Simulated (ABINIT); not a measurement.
# KCl (Sylvite): G0W0 with ABINIT, start to end, part 2 of 3

How does a plane-wave GW calculation on KCl (Sylvite) run from the first input to the gap?

ABINIT 10.8.3; PBE and many-body steps on it, plane waves. Known limits of the many-body steps: not at the basis limit.

So far. Step 2 (Ground state): The gap is direct, at Γ.

## 3. Bands along the symmetry lines

Level of this step: DFT, PBE, plane waves, norm-conserving pseudopotentials (ABINIT).

Levels along a band path, at the cheap level, show where the edges lie and whether the meshes to come will hold them.

The input, run.abi:

```
acell 3*1.0 Angstrom
rprim 
  -0.000000000000 3.146470000000 3.146470000000
  3.146470000000 0.000000000000 3.146470000000
  3.146470000000 3.146470000000 -0.000000000000
ntypat 2
znucl 19 17
natom 2
typat 1 2
xred 
  0.000000000000 0.000000000000 0.000000000000
  0.500000000000 0.500000000000 0.500000000000
pp_dirpath "pseudos"
pseudos "K.upf, Cl.upf"
ecut 33
iscf -2
irdden 1
kptopt 0
nkpt 50
kpt 
  0.00000000 0.00000000 0.00000000
  0.06250000 0.00000000 0.06250000
  0.12500000 0.00000000 0.12500000
  0.18750000 0.00000000 0.18750000
  0.25000000 0.00000000 0.25000000
  0.31250000 0.00000000 0.31250000
  0.37500000 0.00000000 0.37500000
  0.43750000 0.00000000 0.43750000
  0.50000000 0.00000000 0.50000000
  0.51562500 0.03125000 0.51562500
  0.53125000 0.06250000 0.53125000
  0.54687500 0.09375000 0.54687500
  0.56250000 0.12500000 0.56250000
  0.57812500 0.15625000 0.57812500
  0.59375000 0.18750000 0.59375000
  0.60937500 0.21875000 0.60937500
  0.62500000 0.25000000 0.62500000
  0.37500000 0.37500000 0.75000000
  0.32812500 0.32812500 0.65625000
  0.28125000 0.28125000 0.56250000
  0.23437500 0.23437500 0.46875000
  0.18750000 0.18750000 0.37500000
  0.14062500 0.14062500 0.28125000
  0.09375000 0.09375000 0.18750000
  0.04687500 0.04687500 0.09375000
  0.00000000 0.00000000 0.00000000
  0.06250000 0.06250000 0.06250000
  0.12500000 0.12500000 0.12500000
  0.18750000 0.18750000 0.18750000
  0.25000000 0.25000000 0.25000000
  0.31250000 0.31250000 0.31250000
  0.37500000 0.37500000 0.37500000
  0.43750000 0.43750000 0.43750000
  0.50000000 0.50000000 0.50000000
  0.50000000 0.46875000 0.53125000
  0.50000000 0.43750000 0.56250000
  0.50000000 0.40625000 0.59375000
  0.50000000 0.37500000 0.62500000
  0.50000000 0.34375000 0.65625000
  0.50000000 0.31250000 0.68750000
  0.50000000 0.28125000 0.71875000
  0.50000000 0.25000000 0.75000000
  0.50000000 0.21875000 0.71875000
  0.50000000 0.18750000 0.68750000
  0.50000000 0.15625000 0.65625000
  0.50000000 0.12500000 0.62500000
  0.50000000 0.09375000 0.59375000
  0.50000000 0.06250000 0.56250000
  0.50000000 0.03125000 0.53125000
  0.50000000 0.00000000 0.50000000
istwfk *1
nband 15
nbdbuf 2
tolwfr 1e-08
nstep 40
prtwf 0
prtvol 0
indata_prefix "in"
outdata_prefix "out"
tmpdata_prefix "tmp"
```

Command:

```bash
> OMP_NUM_THREADS=1 mpirun -n 4 abinit run.abi > log
```

Numbers of over 12 decimals in the logs are rounded to 6 here.

The log of the run:

```text
.Version 10.8.3 of ABINIT. v10.8.2 released Aug 2026.

 Symmetries : space group Fm -3 m (#225); Bravais cF (face-center cubic)
[... echo of the input left out ...]
== DATASET  1 ==================================================================
-   mpi_nproc: 4, omp_nthreads: 1 (-1 if OMP is not activated)

--- !DatasetInfo
iteration_state: {dtset: 1, }
dimensions: {natom: 2, nkpt: 50, mband: 15, nsppol: 1, nspinor: 1, nspden: 1, mpw: 3840, }
cutoff_energies: {ecut:  33.0, pawecutdg:  -1.0, }
electrons: {nelect:   1.60000000E+01, charge:   0.00000000E+00, occopt:   1.00000000E+00, tsmear:   1.00000000E-02, }

 Real(R)+Recip(G) space primitive vectors, cartesian coordinates (Bohr,Bohr^-1):
 R(1)=  0.0000000  5.9459666  5.9459666  G(1)= -0.0840906  0.0840906  0.0840906
 R(2)=  5.9459666  0.0000000  5.9459666  G(2)=  0.0840906 -0.0840906  0.0840906
 R(3)=  5.9459666  5.9459666  0.0000000  G(3)=  0.0840906  0.0840906 -0.0840906
 Unit cell volume ucvol=  4.2043357E+02 bohr^3
 Angles (23,13,12)=  6.00000000E+01  6.00000000E+01  6.00000000E+01 degrees

 getcut: wavevector=  0.0000  0.0000  0.0000  ngfft=  45  45  45
         ecut(hartree)=     33.000   => boxcut(ratio)=   2.02345

--- Pseudopotential description ------------------------------------------------
- K Generated using ONCVPSP code by D. R. Hamann
- 19.00000   9.00000  171031                  znucl, zion, pspdat
12 -101130 2 -1 2222                          pspcod,pspxc,lmax,lloc,mmax
     nproj     2     2     2
  pspatm : epsatm=    8.42413758
         --- l  ekb(1:nproj) -->
             0   10.871123    0.806704
             1    4.379001    0.553647
             2   -3.405842   -1.029115
 pspatm: atomic psp has been read  and splines computed

- Cl Generated using ONCVPSP code by D. R. Hamann
- 17.00000   7.00000  171031                  znucl, zion, pspdat
12 -101130 2 -1 1028                          pspcod,pspxc,lmax,lloc,mmax
     nproj     2     2     2
  pspatm : epsatm=    9.12776517
         --- l  ekb(1:nproj) -->
[...]
pspatm: atomic psp has been read  and splines computed

--------------------------------------------------------------------------------

================================================================================
 prteigrs : about to open file out_EIG
 Non-SCF case, kpt    1 (  0.00000  0.00000  0.00000), residuals and eigenvalues=
  2.09E-09  4.81E-09  2.24E-09  3.41E-09  5.60E-09  2.96E-09  2.53E-09  6.06E-09
  8.74E-09  4.40E-09  6.33E-09  6.17E-09  4.18E-09  5.06E-09  2.12E-08
 -1.0079E+00 -4.5382E-01 -4.0010E-01 -4.0010E-01 -4.0010E-01 -8.5044E-03
 -8.5044E-03 -8.5044E-03  1.8221E-01  2.9896E-01  2.9896E-01  2.9896E-01
[...]
Non-SCF case, kpt    2 (  0.06250  0.00000  0.06250), residuals and eigenvalues=
  9.47E-09  3.07E-09  2.00E-09  7.17E-09  8.18E-09  3.97E-09  3.18E-09  9.72E-09
[...]
4.28E-09  5.02E-09  4.74E-09  9.96E-09  6.18E-09  4.12E-09  2.61E-09  9.52E-09
  8.70E-09  6.07E-09  5.35E-09  6.95E-09  8.24E-09  6.21E-09  2.42E-06
[...]
Non-SCF case, kpt   49 (  0.50000  0.03125  0.53125), residuals and eigenvalues=
[...]
Non-SCF case, kpt   50 (  0.50000  0.00000  0.50000), residuals and eigenvalues=
[...]
-1.0074E+00 -4.5018E-01 -4.0531E-01 -4.0214E-01 -4.0214E-01 -3.2597E-02
 -1.6693E-02 -1.6693E-02  2.3146E-01  2.9798E-01  3.6150E-01  3.6578E-01
[...]
--- !ResultsGS
iteration_state: {dtset: 1, }
comment   : Summary of ground state results
lattice_vectors:
- [ -0.0000000,   5.9459666,   5.9459666, ]
- [  5.9459666,   0.0000000,   5.9459666, ]
- [  5.9459666,   5.9459666,  -0.0000000, ]
lattice_lengths: [   8.40887,    8.40887,    8.40887, ]
lattice_angles: [ 60.000,  60.000,  60.000, ] # degrees, (23, 13, 12)
lattice_volume:   4.2043357E+02
convergence: {deltae:  0.000E+00, res2:  0.000E+00, residm:  9.991E-09, diffor:  0.000E+00, }
etotal    :  -4.65983682E+01
entropy   :   0.00000000E+00
fermie    :  -8.50435789E-03
cartesian_stress_tensor: null
pressure_GPa: null
xred      :
- [  0.0000E+00,   0.0000E+00,   0.0000E+00,  K]
- [  5.0000E-01,   5.0000E-01,   5.0000E-01, Cl]
cartesian_forces: null
force_length_stats: {min: null, max: null, mean: null, }

 Integrated electronic density in atomic spheres:
 ------------------------------------------------
 Atom  Sphere_radius  Integrated_density
[...]
================================================================================

 ----iterations are completed or convergence reached----

 Mean square residual over all n,k,spin=   59.207E-10; max=  99.909E-10
 reduced coordinates (array xred) for    2 atoms
       0.000000000000      0.000000000000      0.000000000000
       0.500000000000      0.500000000000      0.500000000000

 cartesian coordinates (angstrom) at end:
    1      0.000000     0.000000     0.000000
    2      3.146470     3.146470     3.146470
 length scales=  1.889726125908  1.889726125908  1.889726125908 bohr
              =  1.000000000000  1.000000000000  1.000000000000 angstroms
 prteigrs : about to open file out_EIG
 Eigenvalues (hartree) for nkpt=  50  k points:
 kpt#   1, nband= 15, wtk=  1.00000, kpt=  0.0000  0.0000  0.0000 (reduced coord)
[...]
kpt#   2, nband= 15, wtk=  1.00000, kpt=  0.0625  0.0000  0.0625 (reduced coord)
[...]
kpt#   3, nband= 15, wtk=  1.00000, kpt=  0.1250  0.0000  0.1250 (reduced coord)
[...]
kpt#  49, nband= 15, wtk=  1.00000, kpt=  0.5000  0.0313  0.5313 (reduced coord)
  -1.00742   -0.45033   -0.40528   -0.40217   -0.40193   -0.03248   -0.01708   -0.01690
   0.23245    0.29919    0.35943    0.36660    0.37969    0.41827    0.41945
 kpt#  50, nband= 15, wtk=  1.00000, kpt=  0.5000  0.0000  0.5000 (reduced coord)
  -1.00742   -0.45018   -0.40531   -0.40214   -0.40214   -0.03260   -0.01669   -0.01669
   0.23146    0.29798    0.36150    0.36578    0.38035    0.41824    0.41824

== END DATASET(S) ==============================================================
================================================================================

 -outvars: echo values of variables after computation  --------
            nband          15
             nkpt          50
          spgroup         225
 [... the other variables as echoed above ...]

 Calculation completed.
```

It took 21 s on 4 MPI ranks of Arm Neoverse V1, shared host; peak memory 0.3 GiB; 84 s of CPU time.

This step gave:

```
gap                        : 5.189 eV
k of the valence top       : 0, 0, 0
k of the conduction bottom : 0, 0, 0
least direct gap           : 5.189 eV
```

The gap is 5.189 eV, as in the run before at this level.

Electronic bands along the path, in eV, zero at the top of the highest filled band; v1 is the highest filled band, c1 the lowest empty one:

```tsv
point	v4	v3	v2	v1	c1	c2	c3	c4
Γ	-10.66	0.00	0.00	0.00	5.19	8.37	8.37	8.37
halfway	-10.58	-0.63	-0.13	-0.13	6.64	7.24	9.66	9.84
X	-10.71	-0.66	-0.22	-0.22	6.53	8.34	10.07	10.18
halfway	-10.68	-0.63	-0.32	-0.24	6.74	8.60	9.70	10.36
U	-10.60	-0.56	-0.55	-0.29	7.27	9.07	9.30	10.07
jump to K	-10.60	-0.56	-0.55	-0.29	7.27	9.07	9.30	10.07
halfway	-10.51	-0.69	-0.24	-0.20	6.89	7.97	9.19	9.85
Γ	-10.66	0.00	0.00	0.00	5.19	8.37	8.37	8.37
halfway	-10.53	-0.59	-0.17	-0.17	6.45	8.16	9.11	9.11
L	-10.42	-1.05	-0.32	-0.32	7.58	8.60	10.50	10.50
halfway	-10.51	-0.84	-0.40	-0.33	7.84	8.34	10.04	10.14
W	-10.57	-0.49	-0.47	-0.47	8.03	8.03	9.44	9.85
halfway	-10.64	-0.61	-0.36	-0.30	6.95	8.80	9.34	10.32
X	-10.71	-0.66	-0.22	-0.22	6.53	8.34	10.07	10.18
```

The electronic bands as a text plot (rows in eV, shown from -8.0 to 9.2 only):

```
    8.9 |+ ++          +++++    +++++ ++ ++++   +++++       +++
    8.1 |++++      ++++     ++++++++++++++++++++     +++++++   ++
    7.4 |    ++++++      +++  ++               +++++++     ++
    6.7 |     +++++++++++       +           +++              ++++
    6.0 |  +++                   ++++      +
    5.3 |++                          ++++++
    4.6 |
    3.8 |
    3.1 |
    2.4 |
    1.7 |
    1.0 |
    0.3 |*****                     ********
   -0.5 |  **************************    ************************
   -1.2 |                                      ********
   -1.9 |
   -2.6 |
   -3.3 |
   -4.1 |
   -4.8 |
   -5.5 |
   -6.2 |
   -6.9 |
   -7.6 |
         Γ           X  U|K            Γ         L        W     X
```

## 4. Empty states on the mesh, 4×4×4 mesh, 59 bands

The sums over transitions need many empty states on a uniform mesh; this step solves for them.

The input, run.abi:

```
acell 3*1.0 Angstrom
rprim 
  -0.000000000000 3.146470000000 3.146470000000
  3.146470000000 0.000000000000 3.146470000000
  3.146470000000 3.146470000000 -0.000000000000
ntypat 2
znucl 19 17
natom 2
typat 1 2
xred 
  0.000000000000 0.000000000000 0.000000000000
  0.500000000000 0.500000000000 0.500000000000
pp_dirpath "pseudos"
pseudos "K.upf, Cl.upf"
ecut 33
ngkpt 4 4 4
nshiftk 1
shiftk 0 0 0
kptopt 1
chksymbreak 0
iscf -2
irdden 1
istwfk *1
nband 59
nbdbuf 4
tolwfr 1e-09
nstep 60
prtvol 0
indata_prefix "in"
outdata_prefix "out"
tmpdata_prefix "tmp"
```

The log of the run:

```text
.Version 10.8.3 of ABINIT. v10.8.2 released Aug 2026.

 Symmetries : space group Fm -3 m (#225); Bravais cF (face-center cubic)
[... echo of the input left out ...]
== DATASET  1 ==================================================================
-   mpi_nproc: 4, omp_nthreads: 1 (-1 if OMP is not activated)

--- !DatasetInfo
iteration_state: {dtset: 1, }
dimensions: {natom: 2, nkpt: 8, mband: 59, nsppol: 1, nspinor: 1, nspden: 1, mpw: 3839, }
cutoff_energies: {ecut:  33.0, pawecutdg:  -1.0, }
electrons: {nelect:   1.60000000E+01, charge:   0.00000000E+00, occopt:   1.00000000E+00, tsmear:   1.00000000E-02, }

 Real(R)+Recip(G) space primitive vectors, cartesian coordinates (Bohr,Bohr^-1):
 R(1)=  0.0000000  5.9459666  5.9459666  G(1)= -0.0840906  0.0840906  0.0840906
 R(2)=  5.9459666  0.0000000  5.9459666  G(2)=  0.0840906 -0.0840906  0.0840906
 R(3)=  5.9459666  5.9459666  0.0000000  G(3)=  0.0840906  0.0840906 -0.0840906
 Unit cell volume ucvol=  4.2043357E+02 bohr^3
 Angles (23,13,12)=  6.00000000E+01  6.00000000E+01  6.00000000E+01 degrees

 getcut: wavevector=  0.0000  0.0000  0.0000  ngfft=  45  45  45
         ecut(hartree)=     33.000   => boxcut(ratio)=   2.02345

--- Pseudopotential description ------------------------------------------------
- K Generated using ONCVPSP code by D. R. Hamann
- 19.00000   9.00000  171031                  znucl, zion, pspdat
12 -101130 2 -1 2222                          pspcod,pspxc,lmax,lloc,mmax
     nproj     2     2     2
  pspatm : epsatm=    8.42413758
         --- l  ekb(1:nproj) -->
             0   10.871123    0.806704
             1    4.379001    0.553647
             2   -3.405842   -1.029115
 pspatm: atomic psp has been read  and splines computed

- Cl Generated using ONCVPSP code by D. R. Hamann
- 17.00000   7.00000  171031                  znucl, zion, pspdat
12 -101130 2 -1 1028                          pspcod,pspxc,lmax,lloc,mmax
     nproj     2     2     2
  pspatm : epsatm=    9.12776517
         --- l  ekb(1:nproj) -->
[...]
pspatm: atomic psp has been read  and splines computed

--------------------------------------------------------------------------------

================================================================================
 prteigrs : about to open file out_EIG
 Non-SCF case, kpt    1 (  0.00000  0.00000  0.00000), residuals and eigenvalues=
  5.61E-10  5.74E-10  2.07E-10  3.88E-10  6.23E-10  2.03E-10  2.07E-10  3.81E-10
  7.58E-10  8.04E-11  2.51E-10  7.07E-10  5.37E-10  8.35E-10  6.93E-10  1.35E-10
  2.69E-10  6.85E-10  4.80E-10  5.65E-10  9.05E-10  3.84E-10  8.76E-10  1.44E-10
[...]
-1.0079E+00 -4.5382E-01 -4.0010E-01 -4.0010E-01 -4.0010E-01 -8.5044E-03
 -8.5044E-03 -8.5044E-03  1.8221E-01  2.9896E-01  2.9896E-01  2.9896E-01
  3.3049E-01  3.3049E-01  4.6816E-01  5.7920E-01  5.7920E-01  5.7920E-01
[...]
1.3704E+00  1.3704E+00  1.3965E+00  1.3965E+00  1.3965E+00  1.4425E+00
  1.4550E+00  1.4550E+00  1.4550E+00  1.4677E+00  1.4677E+00  1.4677E+00
  1.4819E+00  1.5486E+00  1.5486E+00  1.5487E+00  1.5703E+00
 prteigrs : prtvol=0 or 1, do not print more k-points.

--- !ResultsGS
iteration_state: {dtset: 1, }
comment   : Summary of ground state results
lattice_vectors:
- [ -0.0000000,   5.9459666,   5.9459666, ]
- [  5.9459666,   0.0000000,   5.9459666, ]
- [  5.9459666,   5.9459666,  -0.0000000, ]
lattice_lengths: [   8.40887,    8.40887,    8.40887, ]
lattice_angles: [ 60.000,  60.000,  60.000, ] # degrees, (23, 13, 12)
lattice_volume:   4.2043357E+02
convergence: {deltae:  0.000E+00, res2:  0.000E+00, residm:  9.937E-10, diffor:  0.000E+00, }
etotal    :  -4.65983682E+01
entropy   :   0.00000000E+00
fermie    :  -8.50435789E-03
cartesian_stress_tensor: null
pressure_GPa: null
xred      :
- [  0.0000E+00,   0.0000E+00,   0.0000E+00,  K]
- [  5.0000E-01,   5.0000E-01,   5.0000E-01, Cl]
cartesian_forces: null
force_length_stats: {min: null, max: null, mean: null, }

 Integrated electronic density in atomic spheres:
 ------------------------------------------------
 Atom  Sphere_radius  Integrated_density
[...]
================================================================================

 ----iterations are completed or convergence reached----

 Mean square residual over all n,k,spin=   46.593E-11; max=  99.366E-11
 reduced coordinates (array xred) for    2 atoms
[...]
0.500000000000      0.500000000000      0.500000000000

 cartesian coordinates (angstrom) at end:
    1      0.000000     0.000000     0.000000
    2      3.146470     3.146470     3.146470
 length scales=  1.889726125908  1.889726125908  1.889726125908 bohr
              =  1.000000000000  1.000000000000  1.000000000000 angstroms
 prteigrs : about to open file out_EIG
 Eigenvalues (hartree) for nkpt=   8  k points:
 kpt#   1, nband= 59, wtk=  0.01563, kpt=  0.0000  0.0000  0.0000 (reduced coord)
[...]
1.36522    1.36522    1.37041    1.37041    1.39655    1.39655    1.39655    1.44248
   1.45505    1.45505    1.45505    1.46772    1.46772    1.46772    1.48192    1.54864
   1.54864    1.54871    1.57028
 prteigrs : prtvol=0 or 1, do not print more k-points.

== END DATASET(S) ==============================================================
================================================================================

 -outvars: echo values of variables after computation  --------
            nband          59
             nkpt           8
          spgroup         225
 [... the other variables as echoed above ...]

 Calculation completed.
```

Wall time 15 s (4 MPI ranks); peak memory 0.29 GiB.

This step gave:

```yaml
gap: 5.189 eV
k_of_the_valence_top: 0, 0, 0
k_of_the_conduction_bottom: 0, 0, 0
least_direct_gap: 5.189 eV
k_points_computed: 8
lowest_point_of_the_top_converged_band_above_the_valence_top: 40.56 eV
```

On this mesh the gap is 5.189 eV.

## 5. Screening, 4×4×4 mesh, 55 bands, screening to 108.8 eV

The RPA dielectric matrix is built and inverted for each q.

This step: RPA screening on PBE, plane waves, norm-conserving pseudopotentials.

Changes to run.abi since step 4:

```diff
@@ -20,10 +20,11 @@
 chksymbreak 0
-iscf -2
-irdden 1
 istwfk *1
-nband 59
-nbdbuf 4
-tolwfr 1e-09
-nstep 60
-prtvol 0
+occopt 1
+irdwfk 1
+optdriver 3
+nband 55
+ecuteps 4
+inclvkb 2
+awtr 1
+symchi 1
 indata_prefix "in"
```

The log of the run:

```text
.Version 10.8.3 of ABINIT. v10.8.2 released Aug 2026.

 Symmetries : space group Fm -3 m (#225); Bravais cF (face-center cubic)
[... echo of the input left out ...]
== DATASET  1 ==================================================================
-   mpi_nproc: 4, omp_nthreads: 1 (-1 if OMP is not activated)

--- !DatasetInfo
iteration_state: {dtset: 1, }
dimensions: {natom: 2, nkpt: 8, mband: 55, nsppol: 1, nspinor: 1, nspden: 1, mpw: 3839, }
cutoff_energies: {ecut:  33.0, pawecutdg:  -1.0, }
electrons: {nelect:   1.60000000E+01, charge:   0.00000000E+00, occopt:   1.00000000E+00, tsmear:   1.00000000E-02, }

 SCREENING: Calculation of the susceptibility and dielectric matrices

 Based on a program developped by R.W. Godby, V. Olevano, G. Onida, and L. Reining.
 Incorporated in ABINIT by V. Olevano, G.-M. Rignanese, and M. Torrent.
.Using double precision arithmetic ; gwpc =  8

[... cell and pseudopotentials left out ...]
--------------------------------------------------------------------------------

 ==== K-mesh for the wavefunctions ====
 Number of points in the irreducible wedge :     8
[... list of points left out ...]
 Together with 48 symmetry operations and time-reversal symmetry
 yields    64 points in the full Brillouin Zone.

 ==== Q-mesh for the screening function ====
 Number of points in the irreducible wedge :     8
[... list of points left out ...]
 Together with 48 symmetry operations and time-reversal symmetry
 yields    64 points in the full Brillouin Zone.

 setmesh: FFT mesh size selected  =    30x   30x   30
          total number of points  =        27000

 vcoul_init : cutoff-mode = AUXILIARY_FUNCTION
 q-points for optical limit:   1
     1)      0.000010    0.000020    0.000030

- screening: taking advantage of time-reversal symmetry
- Maximum band index for partially occupied states nbvw = 8
- Remaining bands to be divided among processors   nbcw = 47
- Number of bands treated by each node ~11

 Number of electrons calculated from density =   16.0000; Expected =   16.0000
 average of density, n =  0.038056
 r_s =    1.8443
 omega_plasma =   18.8177 [eV]

 calculating chi0 at frequencies [eV] :
  1    0.000000E+00    0.000000E+00
  2    0.000000E+00    1.881772E+01

--------------------------------------------------------------------------------
  q-point number  1        q = ( 0.000000, 0.000000, 0.000000) [r.l.u.]
--------------------------------------------------------------------------------
[... chi0 elements left out ...]
 For q-point:  0.000010 0.000020 0.000030
  dielectric constant =   2.1745
  dielectric constant without local fields =   2.5815

  Average fulfillment of the sum rule on Im[epsilon] for q-point    1 :     56.22  [%]
[... wings left out ...]
  q-point number  2        q = ( 0.250000, 0.000000, 0.000000) [r.l.u.]
--------------------------------------------------------------------------------
[... chi0 elements left out ...]
  Average fulfillment of the sum rule on Im[epsilon] for q-point    2 :     70.28  [%]

 [... 6 further q-points ...]
```

Wall time 11 s (4 MPI ranks); peak memory 0.65 GiB; 44 s of CPU time.

This step gave:

- ε∞ with local fields, on this mesh, along the program's q direction: 2.175
- the same without local fields: 2.582
- plasma frequency: 18.82 eV
- plane waves in the screening matrix: 169

Local fields lower ε∞ by 16 %.

(Part 2 of 3 ends here.)

[Paths, hosts, dates, memory and timing lines, banners, echoed tables and standing remarks are left out of the program output.]

[Logs are printed without paths, hosts, clocks, repeated set-up lines and the standing remarks that a program may print on its own settings, such as how far it seeks lower states.]

[Runs of the session that timed out or met a known fault of the program may be left out.]

[Hosts, paths, dates, database ids (printed as entryN), source tags and the programs' standing remarks are cut or masked in the printed files.]

[G0W0 gaps are taken among the corrected bands and points alone; a level outside them can change the order at an edge.]

[Where the unnamed code stands beside ABINIT at settings called matched, ABINIT's density can come from a denser mesh and the files from another edition; pairs whose starting gaps differed by over 0.03 eV were left out, so agreement reads better than it is.]
